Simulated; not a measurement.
# Mg3ZnC (Pm-3m): heat capacity C_V against temperature, fitted and tested on a withheld row

System: Mg3ZnC (Pm-3m), 3 Mg, 1 Zn and 1 C in the cell. Cell as run: a = 4.362, b = 4.362, c = 4.362 Å, angles 90.0, 90.0, 90.0°, 5 atoms. From the study “Mg3ZnC (Pm-3m): phonons and vibrational spectra”.

Method: DFT PBEsol, scalar-relativistic, plane waves, PAW; PAW set soft_1. Settings shared by all rows: cutoff 420 eV, 8×8×8 k-mesh, 4×4×4 q-mesh, Methfessel-Paxton occupations, smearing width 0.2 eV, PAW set soft 1. These are harmonic frequencies at zero temperature: anharmonic shifts, linewidths and thermal expansion are left out.

Harmonic thermodynamic functions per atom, from the density of states. Interpolated from a 4×4×4 q mesh.

Computed values, one withheld:

| temperature (K) | heat capacity C_V (J/mol-atom/K) |
| --- | --- |
| 0 | 0.00 |
| 50 | 5.97 |
| 100 | 12.73 |
| 200 | 19.00 |
| 300 | 21.67 |
| 400 | 22.93 |
| 500 | ? |
| 600 | 23.98 |
| 700 | 24.23 |
| 800 | 24.39 |
| 900 | 24.50 |
| 1000 | 24.58 |

Choose a law, fit it, and give the withheld heat capacity C_V (temperature = 500 K).

**Law.** At high temperature the harmonic heat capacity approaches 3R as C_V = 3R (1 − Θ²/20T² + b/T⁴), a parabola in 1/T², with Θ the second-moment Debye temperature. Only rows above 0.85 × 3R are used. In symbols, C_V = c0 + c1 w + c2 w², w = 10⁴/T², with heat capacity C_V in J/mol-atom/K.

**Fit.** Least squares on 7 rows gives c0 = 24.9294, c1 = -35.4987 and c2 = 55.5194.

| temperature (K) | w | computed | fit | computed − fit |
| --- | --- | --- | --- | --- |
| 300 | 0.11111 | 21.67 | 21.671 | -0.001 |
| 400 | 0.0625 | 22.93 | 22.928 | 0.002 |
| 600 | 0.027778 | 23.98 | 23.986 | -0.006 |
| 700 | 0.020408 | 24.23 | 24.228 | 0.002 |
| 800 | 0.015625 | 24.39 | 24.388 | 0.002 |
| 900 | 0.012346 | 24.50 | 24.500 | 0.000 |
| 1000 | 0.01 | 24.58 | 24.580 | 0.000 |

The intercept, 24.93, stands against 3R = 24.94 J/(mol K). From the linear term, Θ = √(−20 × 10⁴ c1 / c0) = 534 K.

**Prediction.** At temperature = 500 K, w = 0.04, so the law predicts 23.598 J/mol-atom/K. The computed value is 23.59 J/mol-atom/K, 0.008 below the prediction (under 0.1 % of it). The row lies between fitted rows, so this is an interpolation. The miss is 3.1 times the rms residual of the fit, 0.003.

Run time: 11 min on 4 threads of Intel Xeon Platinum 8559C (Emerald Rapids), shared host (DFPT phonons, PBEsol, Mg3ZnC, 5 atoms, k-mesh 8×8×8, cutoff 420 eV, q-mesh 4×4×4).

[Hosts, paths, dates, database ids (printed as entryN), source tags and the programs' standing remarks are cut or masked in the printed files.]
